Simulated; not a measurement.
**Charge state +1 of V_Ca-I_O in CaO (Fm-3m)**

Wanted: the geometry of V_Ca-I_O at charge +1 in CaO (Fm-3m), and the states that it brings. We take a cell of 54 host atoms with 1 site emptied and I put on another atom's site.

Main program and level: unnamed code; plane-wave PAW DFT, r2SCAN; relaxation and single points of a defect supercell at fixed charge in a uniform background.

## (1) Starting point

The cell holds 53 atoms: 26 Ca, 26 O and 1 I. Cell: a = 10.173 Å, b = 10.173 Å, c = 10.173 Å, α = 60.0°, β = 60.0°, γ = 60.0°. It derives from CaO (space group Fm-3m). Nearest the centre at fractional (0.583, 0.583, 0.417): I28 at 1.20 Å, O32 at 2.68 Å, O44 at 2.68 Å, O34 at 2.68 Å, Ca35 at 2.68 Å, O46 at 2.68 Å, Ca47 at 2.68 Å, Ca45 at 2.68 Å. The cell carries charge +1.

Coordinates:

```xyz
53
Lattice="0.0000 7.1931 7.1931 7.1931 0.0000 7.1931 7.1931 7.1931 0.0000" Properties=species:S:1:pos:R:3 pbc="T T T"
Ca    0.0000    0.0000    0.0000
O     2.3977    2.3977    2.3977
Ca    2.3977    2.3977    0.0000
O     4.7954    4.7954    2.3977
Ca    4.7954    4.7954    0.0000
O     7.1931    7.1931    2.3977
Ca    2.3977    0.0000    2.3977
O     4.7954    2.3977    4.7954
Ca    4.7954    2.3977    2.3977
O     7.1931    4.7954    4.7954
Ca    7.1931    4.7954    2.3977
O     9.5908    7.1931    4.7954
Ca    4.7954    0.0000    4.7954
O     7.1931    2.3977    7.1931
Ca    7.1931    2.3977    4.7954
O     9.5908    4.7954    7.1931
Ca    9.5908    4.7954    4.7954
O    11.9885    7.1931    7.1931
Ca    0.0000    2.3977    2.3977
O     2.3977    4.7954    4.7954
Ca    2.3977    4.7954    2.3977
O     4.7954    7.1931    4.7954
Ca    4.7954    7.1931    2.3977
O     7.1931    9.5908    4.7954
Ca    2.3977    2.3977    4.7954
O     4.7954    4.7954    7.1931
Ca    4.7954    4.7954    4.7954
I     7.1931    7.1931    7.1931
Ca    7.1931    7.1931    4.7954
O     9.5908    9.5908    7.1931
Ca    4.7954    2.3977    7.1931
O     7.1931    4.7954    9.5908
Ca    7.1931    4.7954    7.1931
O     9.5908    7.1931    9.5908
Ca    9.5908    7.1931    7.1931
O    11.9885    9.5908    9.5908
Ca    0.0000    4.7954    4.7954
O     2.3977    7.1931    7.1931
Ca    2.3977    7.1931    4.7954
O     4.7954    9.5908    7.1931
Ca    4.7954    9.5908    4.7954
O     7.1931   11.9885    7.1931
Ca    2.3977    4.7954    7.1931
O     4.7954    7.1931    9.5908
Ca    4.7954    7.1931    7.1931
O     7.1931    9.5908    9.5908
Ca    7.1931    9.5908    7.1931
O     9.5908   11.9885    9.5908
Ca    4.7954    4.7954    9.5908
O     7.1931    7.1931   11.9885
O     9.5908    9.5908   11.9885
Ca    9.5908    9.5908    9.5908
O    11.9885   11.9885   11.9885
```

Known beforehand: the electronic dielectric constant, 3.85, and the static one, 16.67, computed on the host (DFPT, PBEsol, on the r2SCAN cell), and a cell off the functional's own equilibrium shifts the ionic part.

The cell's shortest repeat is 10.2 Å.

## (2) Relaxing the atoms, r2SCAN

Each atom starts 0.05 Å or so off its site in a random direction: a symmetric start keeps its symmetry, and would miss off-centre moves and Jahn–Teller distortions. Forces are taken at one point at (¼, ¼, ¼). The cell holds 1 electron fewer than the neutral one, with a uniform background that keeps it neutral on the whole.

A first try with fixed occupations did not converge (80 cycles in all, 1.7 min). This run has a Fermi–Dirac width of 0.01 eV.

The input, qp1.relax_smeared/input.yaml:

```yaml
crystal:
  lattice:
    - [0.0, 2.39769239, 2.39769239]
    - [2.39769239, 0.0, 2.39769239]
    - [2.39769239, 2.39769239, 0.0]
  atoms:
    - { symbol: Ca, position: [0.0, 0.0, 0.0] }
    - { symbol: O, position: [0.5, 0.5, 0.5] }
  supercell: [3, 3, 3]
  defects: [{ vacancy: 50 }, { substitution: { at: 27, symbol: I } }]
total_charge: 1
basis:
  ecutwfc: 500
  xc_grid: 2
hamiltonian:
  xc: r2scan
  pseudopotentials: { kind: paw, paw: { folder: soft_1 } }
kpoints:
  mp_grid: { grid: [1, 1, 1], shift: [0.25, 0.25, 0.25] }
scf:
  occupations: { method: fermi_dirac, width: 0.01 }
  max_iter: 80
output:
  forces: true
  charged_corrections:
    epsilon: 3.85
    static_epsilon: 16.67
    defect_position: [0.583333, 0.583333, 0.416667]
relax:
  f_tol: 0.02
  max_steps: 80
  random_displacement: { amplitude: 0.05, seed: 6999 }
checkpoint:
  write: "../qp1.relax_smeared.run"
  compress: false
  write_wavefunctions: true
  write_every: 100000
```

The run is started by

```bash
$ dft run input.yaml --threads 4 --pin off --max-ram 15073MiB --backend cpu --events-out ev --progress --plain --runs-dir out
```

Numbers of over 12 decimals in the logs are rounded to 6 here.

Log:

```text
[... repeated set-up lines and file paths are left out, and long positions are rounded to six places ...]
Engine: dft, aarch64-unknown-linux-gnu
Pseudopotentials: kind: paw
Pseudopotential: Ca, paw, valence charge 10, recommended cutoff 500 eV (meta_gga), soft_1/Ca.paw
Pseudopotential: O, paw, valence charge 6, recommended cutoff 500 eV (meta_gga), soft_1/O.paw
Pseudopotential: I, paw, valence charge 17, recommended cutoff 500 eV (meta_gga), soft_1/I.paw
Functional definition: r2SCAN
  parameter k0 = 0.174
  parameter k1 = 0.065
  parameter a1 = 4.9479
  exchange = r2scan_x(k0 = k0, k1 = k1, a1 = a1)
  correlation = r2scan_c
Crystal: 53 atoms, lattice volume = 744.345 Å³
Basis set: ecut = 500 eV, 18883 PW (Γ), exchange–correlation on 150×150×150 points (8 copies of the dense FFT grid, shifted against one another)
Bands: 269, of which v1, the nominal top of the filled ones, is band 216 counted from 1 (215 counted from 0)
Symmetry: 1 space group operations
k-points: 1
Non-local potential: Ca, projectors of the file, l = 0: 3, l = 1: 2, l = 2: 2
Non-local potential: O, projectors of the file, l = 0: 2, l = 1: 2, l = 2: 1
Non-local potential: I, projectors of the file, l = 0: 2, l = 1: 2, l = 2: 2, l = 3: 1
PAW form: soft (Blöchl's): semilocal exchange-correlation on the pseudo side does not see the compensation charge
PAW frozen core: Ca, regenerated for the run's functional (the file was generated under x = pbe(κ = 0.804, μ = 0.219515), c = pbe(β = 0.066725))
PAW frozen core: O, regenerated for the run's functional (the file was generated under x = pbe(κ = 0.804, μ = 0.219515), c = pbe(β = 0.066725))
PAW frozen core: I, regenerated for the run's functional (the file was generated under x = pbe(κ = 0.804, μ = 0.219515), c = pbe(β = 0.066725))
PAW one-centre angular grid: Ca, 302 points (default); XC on 160 Gauss nodes
PAW one-centre angular grid: O, 302 points (default); XC on 160 Gauss nodes
PAW one-centre angular grid: I, 590 points (default); XC on 160 Gauss nodes
Initial density: superposition of atomic densities (chi_scale 0.1, normalization cell, long waves kept (reshape's long-wave potential 0.10 eV rms))
Initial wavefunctions: pseudopotential atomic-orbital guess
Functional: x = r2scan, c = r2scan; τ floored in thin density (d = 2e-4 eV/Å³)
SCF iter   1: F=—  HF=-69779.402857 eV  |F-HF|=—  |Δ(HF+E_count)|=         —  Δρ=9.39e-2  dr2=7.54e1  dr2_τ=1.73e0  ethr=3.10e-3  ⟨swp⟩=9.0  Hψ=1354  notcnv=0  defer=43
preconditioner: auto → Resta (q_TF=auto, 2.492 Å⁻¹)  ε∞=3.2  [insulator: Δε(μ)=0.118 eV  Ē_g=17.557 eV  σ=0.010 eV  W_gap=0.99  n_scr=180 (ndim 8)  ℏωp=26.2 eV  f_vac=0.001  D(μ)=1.11/eV (n_scr^D=0)  ε∞_Penn≈3.2]
SCF iter   2: F=—  HF=-69770.500112 eV  |F-HF|=—  |Δ(HF+E_count)|=    8.90e0  Δρ=5.54e-2  dr2=2.63e1  dr2_τ=2.79e0  ethr=3.10e-3  ⟨swp⟩=4.0  Hψ=625  notcnv=0  defer=46
SCF iter   3: F=—  HF=-69769.214314 eV  |F-HF|=—  |Δ(HF+E_count)|=    1.29e0  Δρ=3.91e-2  dr2=1.34e1  dr2_τ=1.11e0  ethr=3.10e-3  ⟨swp⟩=3.0  Hψ=435  notcnv=0  defer=46
SCF iter   4: F=—  HF=-69769.097832 eV  |F-HF|=—  |Δ(HF+E_count)|=   1.16e-1  Δρ=3.12e-2  dr2=8.86e0  dr2_τ=5.80e-1  ethr=3.09e-3  ⟨swp⟩=3.0  Hψ=342  notcnv=0  defer=46
SCF iter   5: F=—  HF=-69770.001716 eV  |F-HF|=—  |Δ(HF+E_count)|=   9.04e-1  Δρ=4.57e-2  dr2=2.06e1  dr2_τ=1.17e0  ethr=2.05e-3  ⟨swp⟩=2.0  Hψ=424  notcnv=0  defer=46  recentre
SCF iter   6: F=—  HF=-69769.007154 eV  |F-HF|=—  |Δ(HF+E_count)|=   9.95e-1  Δρ=2.07e-2  dr2=4.38e0  dr2_τ=1.49e-1  ethr=2.05e-3  ⟨swp⟩=3.0  Hψ=341  notcnv=0  defer=46
SCF iter   7: F=—  HF=-69768.876380 eV  |F-HF|=—  |Δ(HF+E_count)|=   1.31e-1  Δρ=1.84e-2  dr2=3.40e0  dr2_τ=1.57e-1  ethr=1.01e-3  ⟨swp⟩=2.0  Hψ=322  notcnv=0  defer=46
SCF iter   8: F=—  HF=-69768.764791 eV  |F-HF|=—  |Δ(HF+E_count)|=   1.12e-1  Δρ=2.08e-2  dr2=4.76e0  dr2_τ=1.74e-1  ethr=7.88e-4  ⟨swp⟩=2.0  Hψ=312  notcnv=0  defer=46
SCF iter   9: F=—  HF=-69768.705630 eV  |F-HF|=—  |Δ(HF+E_count)|=   5.92e-2  Δρ=1.07e-2  dr2=9.84e-1  dr2_τ=5.68e-2  ethr=7.88e-4  ⟨swp⟩=1.0  Hψ=223  notcnv=0  defer=46
SCF iter  10: F=—  HF=-69768.656088 eV  |F-HF|=—  |Δ(HF+E_count)|=   4.95e-2  Δρ=6.13e-3  dr2=3.48e-1  dr2_τ=1.02e-2  ethr=2.28e-4  ⟨swp⟩=2.0  Hψ=228  notcnv=0  defer=46
SCF iter  11: F=—  HF=-69768.659793 eV  |F-HF|=—  |Δ(HF+E_count)|=   3.70e-3  Δρ=7.75e-3  dr2=6.65e-1  dr2_τ=2.78e-2  ethr=8.05e-5  ⟨swp⟩=3.0  Hψ=248  notcnv=0  defer=46
SCF iter  12: F=—  HF=-69768.642793 eV  |F-HF|=—  |Δ(HF+E_count)|=   1.70e-2  Δρ=6.42e-3  dr2=3.83e-1  dr2_τ=1.18e-2  ethr=8.05e-5  ⟨swp⟩=2.0  Hψ=315  notcnv=0  defer=46
SCF iter  13: F=—  HF=-69768.636169 eV  |F-HF|=—  |Δ(HF+E_count)|=   6.62e-3  Δρ=3.10e-3  dr2=8.85e-2  dr2_τ=4.64e-3  ethr=8.05e-5  ⟨swp⟩=1.0  Hψ=223  notcnv=0  defer=46
SCF iter  14: F=—  HF=-69768.633996 eV  |F-HF|=—  |Δ(HF+E_count)|=   2.17e-3  Δρ=1.12e-3  dr2=1.31e-2  dr2_τ=3.75e-4  ethr=2.05e-5  ⟨swp⟩=1.0  Hψ=223  notcnv=0  defer=46
SCF iter  15: F=—  HF=-69768.634067 eV  |F-HF|=—  |Δ(HF+E_count)|=   7.03e-5  Δρ=8.78e-4  dr2=7.16e-3  dr2_τ=4.04e-4  ethr=3.03e-6  ⟨swp⟩=2.0  Hψ=235  notcnv=0  defer=46
SCF iter  16: F=—  HF=-69768.635542 eV  |F-HF|=—  |Δ(HF+E_count)|=   1.48e-3  Δρ=9.64e-4  dr2=9.34e-3  dr2_τ=4.31e-4  ethr=1.66e-6  ⟨swp⟩=2.0  Hψ=235  notcnv=0  defer=46
SCF iter  17: F=—  HF=-69768.635260 eV  |F-HF|=—  |Δ(HF+E_count)|=   2.83e-4  Δρ=4.19e-4  dr2=1.58e-3  dr2_τ=5.79e-5  ethr=1.66e-6  ⟨swp⟩=1.0  Hψ=223  notcnv=0  defer=46
SCF iter  18: F=—  HF=-69768.635275 eV  |F-HF|=—  |Δ(HF+E_count)|=   1.55e-5  Δρ=3.49e-4  dr2=1.08e-3  dr2_τ=4.76e-5  ethr=3.66e-7  ⟨swp⟩=2.0  Hψ=224  notcnv=0  defer=46
SCF iter  19: F=—  HF=-69768.635255 eV  |F-HF|=—  |Δ(HF+E_count)|=   2.04e-5  Δρ=1.07e-4  dr2=8.01e-5  dr2_τ=6.67e-6  ethr=2.50e-7  ⟨swp⟩=1.0  Hψ=223  notcnv=0  defer=46
SCF iter  20: F=—  HF=-69768.635261 eV  |F-HF|=—  |Δ(HF+E_count)|=   6.35e-6  Δρ=6.09e-5  dr2=3.43e-5  dr2_τ=9.56e-7  ethr=1.86e-8  ⟨swp⟩=2.0  Hψ=240  notcnv=0  defer=46
SCF iter  21: F=—  HF=-69768.635263 eV  |F-HF|=—  |Δ(HF+E_count)|=   2.43e-6  Δρ=4.87e-5  dr2=2.38e-5  dr2_τ=1.04e-6  ethr=7.95e-9  ⟨swp⟩=1.0  Hψ=223  notcnv=0  defer=46
SCF iter  22: F=—  HF=-69768.635263 eV  |F-HF|=—  |Δ(HF+E_count)|=   1.72e-8  Δρ=4.67e-5  dr2=1.71e-5  dr2_τ=8.60e-7  ethr=5.50e-9  ⟨swp⟩=1.0  Hψ=223  notcnv=0  defer=46
SCF iter  23: F=-69768.635263 eV  HF=-69768.635263 eV  |F-HF|=9.16e-8  |Δ(HF+E_count)|=   4.73e-7  Δρ=1.19e-5  dr2=6.34e-7  dr2_τ=8.14e-8  ethr=2.31e-9  ⟨swp⟩=2.0  Hψ=708  notcnv=0
SCF 1 converged in 23 iterations: F = -69768.635263 eV  dr2 = 6.34e-7
[...]
relax step  10: F+E_penalty+E_count = -69777.78457001 eV  Δ(F+E_penalty+E_count) = -1.018e-1 eV  max|allowed force component| = 2.116e-1 eV/Å  Δτ_max = 0.2000 Å  (15 SCF iters, dr2 threshold 1.00e-4 eV, accepted)
relax step  11: F+E_penalty+E_count = -69777.80416535 eV  Δ(F+E_penalty+E_count) = -1.960e-2 eV  max|allowed force component| = 3.126e-1 eV/Å  Δτ_max = 0.1118 Å  (16 SCF iters, dr2 threshold 3.68e-6 eV, accepted)
relax step  12: F+E_penalty+E_count = -69777.87481036 eV  Δ(F+E_penalty+E_count) = -7.065e-2 eV  max|allowed force component| = 5.677e-1 eV/Å  Δτ_max = 0.0492 Å  (13 SCF iters, dr2 threshold 8.04e-6 eV, accepted)
relax step  13: F+E_penalty+E_count = -69778.07699240 eV  Δ(F+E_penalty+E_count) = -2.022e-1 eV  max|allowed force component| = 8.292e-1 eV/Å  Δτ_max = 0.1282 Å  (7 SCF iters, dr2 threshold 1.00e-4 eV, accepted)
relax step  14: F+E_penalty+E_count = -69778.15493452 eV  Δ(F+E_penalty+E_count) = -7.794e-2 eV  max|allowed force component| = 8.168e-1 eV/Å  Δτ_max = 0.1989 Å  (6 SCF iters, dr2 threshold 1.00e-4 eV, accepted)
relax step  15: F+E_penalty+E_count = -69778.26679634 eV  Δ(F+E_penalty+E_count) = -1.119e-1 eV  max|allowed force component| = 2.545e-1 eV/Å  Δτ_max = 0.0849 Å  (6 SCF iters, dr2 threshold 1.00e-4 eV, accepted)
relax step  16: F+E_penalty+E_count = -69778.29163252 eV  Δ(F+E_penalty+E_count) = -2.484e-2 eV  max|allowed force component| = 1.132e-1 eV/Å  Δτ_max = 0.0502 Å  (6 SCF iters, dr2 threshold 6.28e-6 eV, accepted)
relax step  17: F+E_penalty+E_count = -69778.29761071 eV  Δ(F+E_penalty+E_count) = -5.978e-3 eV  max|allowed force component| = 3.554e-2 eV/Å  Δτ_max = 0.0164 Å  (6 SCF iters, dr2 threshold 1.24e-6 eV, accepted)
SCF iter   1: F=—  HF=-69778.296200 eV  |F-HF|=—  |Δ(HF+E_count)|=         —  Δρ=4.05e-4  dr2=7.46e-4  dr2_τ=1.19e-2  ethr=2.16e-6  ⟨swp⟩=6.0  Hψ=657  notcnv=0  defer=45
SCF iter   2: F=—  HF=-69778.296990 eV  |F-HF|=—  |Δ(HF+E_count)|=   7.90e-4  Δρ=1.94e-4  dr2=1.76e-4  dr2_τ=2.05e-5  ethr=1.73e-7  ⟨swp⟩=2.0  Hψ=533  notcnv=0  defer=45
SCF iter   3: F=—  HF=-69778.296994 eV  |F-HF|=—  |Δ(HF+E_count)|=   3.88e-6  Δρ=1.02e-4  dr2=6.96e-5  dr2_τ=8.13e-6  ethr=4.07e-8  ⟨swp⟩=2.0  Hψ=440  notcnv=0  defer=45
SCF iter   4: F=—  HF=-69778.298437 eV  |F-HF|=—  |Δ(HF+E_count)|=   1.44e-3  Δρ=3.71e-5  dr2=8.35e-6  dr2_τ=1.21e-6  ethr=1.61e-8  ⟨swp⟩=2.0  Hψ=331  notcnv=0  defer=45
SCF iter   5: F=—  HF=-69778.298438 eV  |F-HF|=—  |Δ(HF+E_count)|=   1.44e-6  Δρ=1.36e-5  dr2=1.11e-6  dr2_τ=1.60e-7  ethr=1.93e-9  ⟨swp⟩=2.0  Hψ=331  notcnv=0  defer=45
SCF iter   6: F=—  HF=-69778.298438 eV  |F-HF|=—  |Δ(HF+E_count)|=   2.70e-7  Δρ=5.13e-6  dr2=1.53e-7  dr2_τ=2.54e-8  ethr=2.56e-10  ⟨swp⟩=2.0  Hψ=331  notcnv=0  defer=45
SCF iter   7: F=-69778.298438 eV  HF=-69778.298438 eV  |F-HF|=1.09e-8  |Δ(HF+E_count)|=   4.00e-8  Δρ=1.76e-6  dr2=1.28e-8  dr2_τ=1.61e-9  ethr=2.31e-11  ⟨swp⟩=4.0  Hψ=909  notcnv=0
SCF 18 converged in 7 iterations: F = -69778.298438 eV  dr2 = 1.28e-8
relax step  18: F+E_penalty+E_count = -69778.29843847 eV  Δ(F+E_penalty+E_count) = -8.278e-4 eV  max|allowed force component| = 8.468e-3 eV/Å  Δτ_max = 0.0054 Å  (7 SCF iters, accepted)
NSCF: frozen V_eff on 1 k-points
the band table was solved once a step of the walk had ended and its energy, with any forces and stress, was formed, with the checks that follow a solve (1130 applications of the Hamiltonian). They found nothing against the state; [...]
iter 1 solved again at ethr=2.98e-12 eV; its pass at ethr=3.10e-3 eV (dr2=1.29e-8 eV) is discarded
SCF iter   1: F=—  HF=-69778.298438 eV  |F-HF|=—  |Δ(HF+E_count)|=         —  Δρ=1.76e-6  dr2=1.28e-8  dr2_τ=1.61e-9  ethr=2.98e-12  ⟨swp⟩=2.0  Hψ=913  notcnv=0
SCF iter   2: F=-69778.298438 eV  HF=-69778.298438 eV  |F-HF|=4.22e-9  |Δ(HF+E_count)|=   8.12e-9  Δρ=1.04e-6  dr2=5.25e-9  dr2_τ=5.50e-10  ethr=2.97e-12  ⟨swp⟩=3.0  Hψ=570  notcnv=0
SCF 19 converged in 2 iterations: F = -69778.298438 eV  dr2 = 5.25e-9
NSCF: frozen V_eff on 1 k-points
the band table was solved once a step of the walk had ended and its energy, with any forces and stress, was formed, with the checks that follow a solve (904 applications of the Hamiltonian). They found nothing against the state; [...]
SCF converged after 2 iterations
Free energy (F): -69778.298438 eV
Harris-Foulkes:  -69778.298438 eV  (|F-HF|=4.22e-9)
Internal energy: -69778.298438 eV  (E = F + TS)
E sigma→0 (E₀):  -69778.298438 eV
Fermi energy:    9.409332 eV
--- Per-component energies (eV) ---
  E_band       = -3241.144723
  E_kinetic    = 11252.696400
  E_local      = -25142.915228  (includes V_loc(G=0)·N_el)
  E_nonlocal   = 3784.688798
  E_hartree    = 8617.124643
  E_xc         = -5300.871365
  E_vxc        = -7523.093099  (∫ρ·V_xc dr)
  E_paw        = -31730.295096  (= ΣΔE_a)
  E_vpaw       = -3308.339163  (= ΣTr[D̂ρ^β])
  E_aug_tail   = 0.006212  (compensation charges beyond the density's cutoff)
  E_vtau       = 461.561629  (kinetic-family band-sum trace: ∫τ·v_τ [+ j·A + Jᵃ·Aᵃ] dr)
  E_ewald      = -31252.238119
  E_core_change = -6.494683  (= ΣΔE_core)
  E_smearing   = -0.000000  (= −TS)
  E_closure    = 0.000000  (closes the sum)
  E_deformation_potential = 19.222270  (in the stress; not in F)
  Σ components = -69778.298438   (vs F -69778.298438, Δ=0.00e0)
--- Forces (eV/Å), atoms counted from 1 ---
  atom   1  Ca    -0.00034555     0.00018529    -0.00446230
  atom   2  O      0.00031493    -0.00106605     0.00347817
  [... 25 atoms left out ...]
  atom  28  I     -0.00287286    -0.00592511     0.00280120
  [... 3 atoms left out ...]
  atom  32  O      0.00169170     0.00381539    -0.00261144
  atom  33  Ca    -0.00217474    -0.00080944     0.00042890
  atom  34  O     -0.00627202     0.00272402    -0.00413910
  atom  35  Ca     0.00049869    -0.00424191     0.00129284
  [... 8 atoms left out ...]
  atom  44  O      0.00157726    -0.00120905    -0.00742262
  atom  45  Ca    -0.00018904    -0.00235287     0.00210262
  atom  46  O      0.00228407     0.00534378    -0.00037976
  atom  47  Ca    -0.00087157    -0.00214320     0.00100883
  [... 1 atom left out ...]
  atom  49  Ca     0.00215908    -0.00011967     0.00261894
  [... 4 atoms left out ...]
  max |Σ_I F_I| component: 5.55e-2 eV/Å
--- Charged-cell corrections in eV (Makov–Payne, q = +1.000 e, ε = 16.670) ---
  F (periodic)     = -69778.298438  (uncorrected; the corrections below are reported, never added to it)
  E_corr1          = +0.137647  (monopole, q²α_M/2εL)
  F Makov-Payne    = -69778.160791  (F + E_corr1; no measured alignment; for a localised charge, not one spread in a band: unchecked)
  no potential alignment in this run, which stands beside a crystal: run the host's input off dft write-host-input, and read the two finished runs by dft place-levels (neither reads a slab, a wire or a sheet, whose cell leaves a vacuum)
--- Band table (eV) ---
  k-point 0: bands = ["-38.3544", "-38.2877", "-38.2227", "-37.8957", [... 261 left out ...] "15.8238", "15.8997", "15.9260", "15.9832"]
--- Relaxed structure (18 steps of the walk, 18 accepted, 0 SCFs on fresh bases) ---
  F+E_penalty+E_count = -69778.29843847 eV   max|allowed force component| = 8.468e-3 eV/Å
  atoms:
    - { symbol: Ca, position: [-0.000702, -0.001008, 0.000415] }
    - { symbol: O, position: [0.171288, 0.156132, 0.169371] }
    [... 25 atoms left out ...]
    - { symbol: I, position: [0.628535, 0.628896, 0.370817] }
    [... 3 atoms left out ...]
    - { symbol: O, position: [0.496035, 0.811185, 0.188992] }
    - { symbol: Ca, position: [0.314051, 0.668751, 0.330553] }
    - { symbol: O, position: [0.478075, 0.864252, 0.520964] }
    - { symbol: Ca, position: [0.321561, 0.681255, 0.678146] }
    [... 8 atoms left out ...]
    - { symbol: O, position: [0.864146, 0.477613, 0.136438] }
    - { symbol: Ca, position: [0.681715, 0.321178, 0.318133] }
    - { symbol: O, position: [0.810734, 0.495602, 0.503108] }
    - { symbol: Ca, position: [0.669158, 0.313665, 0.685793] }
    [... 1 atom left out ...]
    - { symbol: Ca, position: [0.673060, 0.655136, 0.001872] }
    [... 4 atoms left out ...]
```

The job ended after 7.1 min (4 threads of Arm Neoverse V1, shared host; peak memory 1.8 GiB; 27 min of CPU time).

The steps of the relaxation:

| step | energy less that of the first step (eV) | largest force component (eV/Å) |
| --- | --- | --- |
| 1 | 0.0000 | 8.4023 |
| 2 | -5.0556 | 3.0297 |
| 3 | -6.7026 | 2.1397 |
| 4 | -7.4213 | 1.6146 |
| 5 | -7.8681 | 1.3533 |
| 6 | -8.2200 | 1.3940 |
| 7 | -8.5314 | 1.3156 |
| 8 | -8.8138 | 1.1470 |
| 9 | -9.0475 | 0.7374 |
| 10 | -9.1493 | 0.2116 |
| 11 | -9.1689 | 0.3126 |
| 12 | -9.2395 | 0.5677 |
| 13 | -9.4417 | 0.8292 |
| 14 | -9.5197 | 0.8168 |
| 15 | -9.6315 | 0.2545 |
| 16 | -9.6564 | 0.1132 |
| 17 | -9.6623 | 0.0355 |
| 18 | -9.6632 | 0.0085 |

The atoms that moved most (Å, from the sites as typed, ahead of the random displacement, the mean shift of all atoms taken out):

| atom | dx | dy | dz | length |
| --- | --- | --- | --- | --- |
| I28 | 0.002 | -0.003 | 1.851 | 1.851 |
| O34 | 0.377 | -0.005 | 0.064 | 0.382 |
| O44 | -0.375 | 0.006 | 0.060 | 0.379 |
| O46 | -0.005 | -0.138 | -0.195 | 0.239 |
| O32 | 0.005 | 0.134 | -0.189 | 0.232 |
| Ca47 | 0.000 | 0.158 | -0.124 | 0.201 |
| Ca33 | -0.001 | -0.157 | -0.125 | 0.200 |
| Ca45 | -0.193 | 0.001 | 0.020 | 0.194 |

The largest force component ends at 0.0085 eV/Å, within the tolerance of 0.02 eV/Å. The energy fell by 9.66 eV, counted from the randomly displaced start.

The atoms nearest to the centre after the run:

| atom | distance (Å) |
| --- | --- |
| I28 | 0.653 |
| O46 | 2.471 |
| O32 | 2.481 |
| Ca35 | 2.841 |
| Ca45 | 2.849 |
| Ca47 | 2.875 |
| Ca33 | 2.878 |
| O34 | 3.045 |
| O44 | 3.048 |

Among the atoms that came to bonding distance: O32–I28 2.29 Å (from 3.39); O46–I28 2.29 Å (from 3.39).

(Continued in part 2 of 2.)

[Logs are printed without paths, hosts, clocks, repeated set-up lines and the standing remarks that a program may print on its own settings, such as how far it seeks lower states.]

[Hosts, paths, dates, database ids (printed as entryN), source tags and the programs' standing remarks are cut or masked in the printed files.]

[A defect's name tells the site on which it was built; relaxed atoms can leave that site.]

[For some hosts the program warned that the k-mesh of the response run may be too coarse for force constants and the static dielectric constant; such warnings are not shown here.]
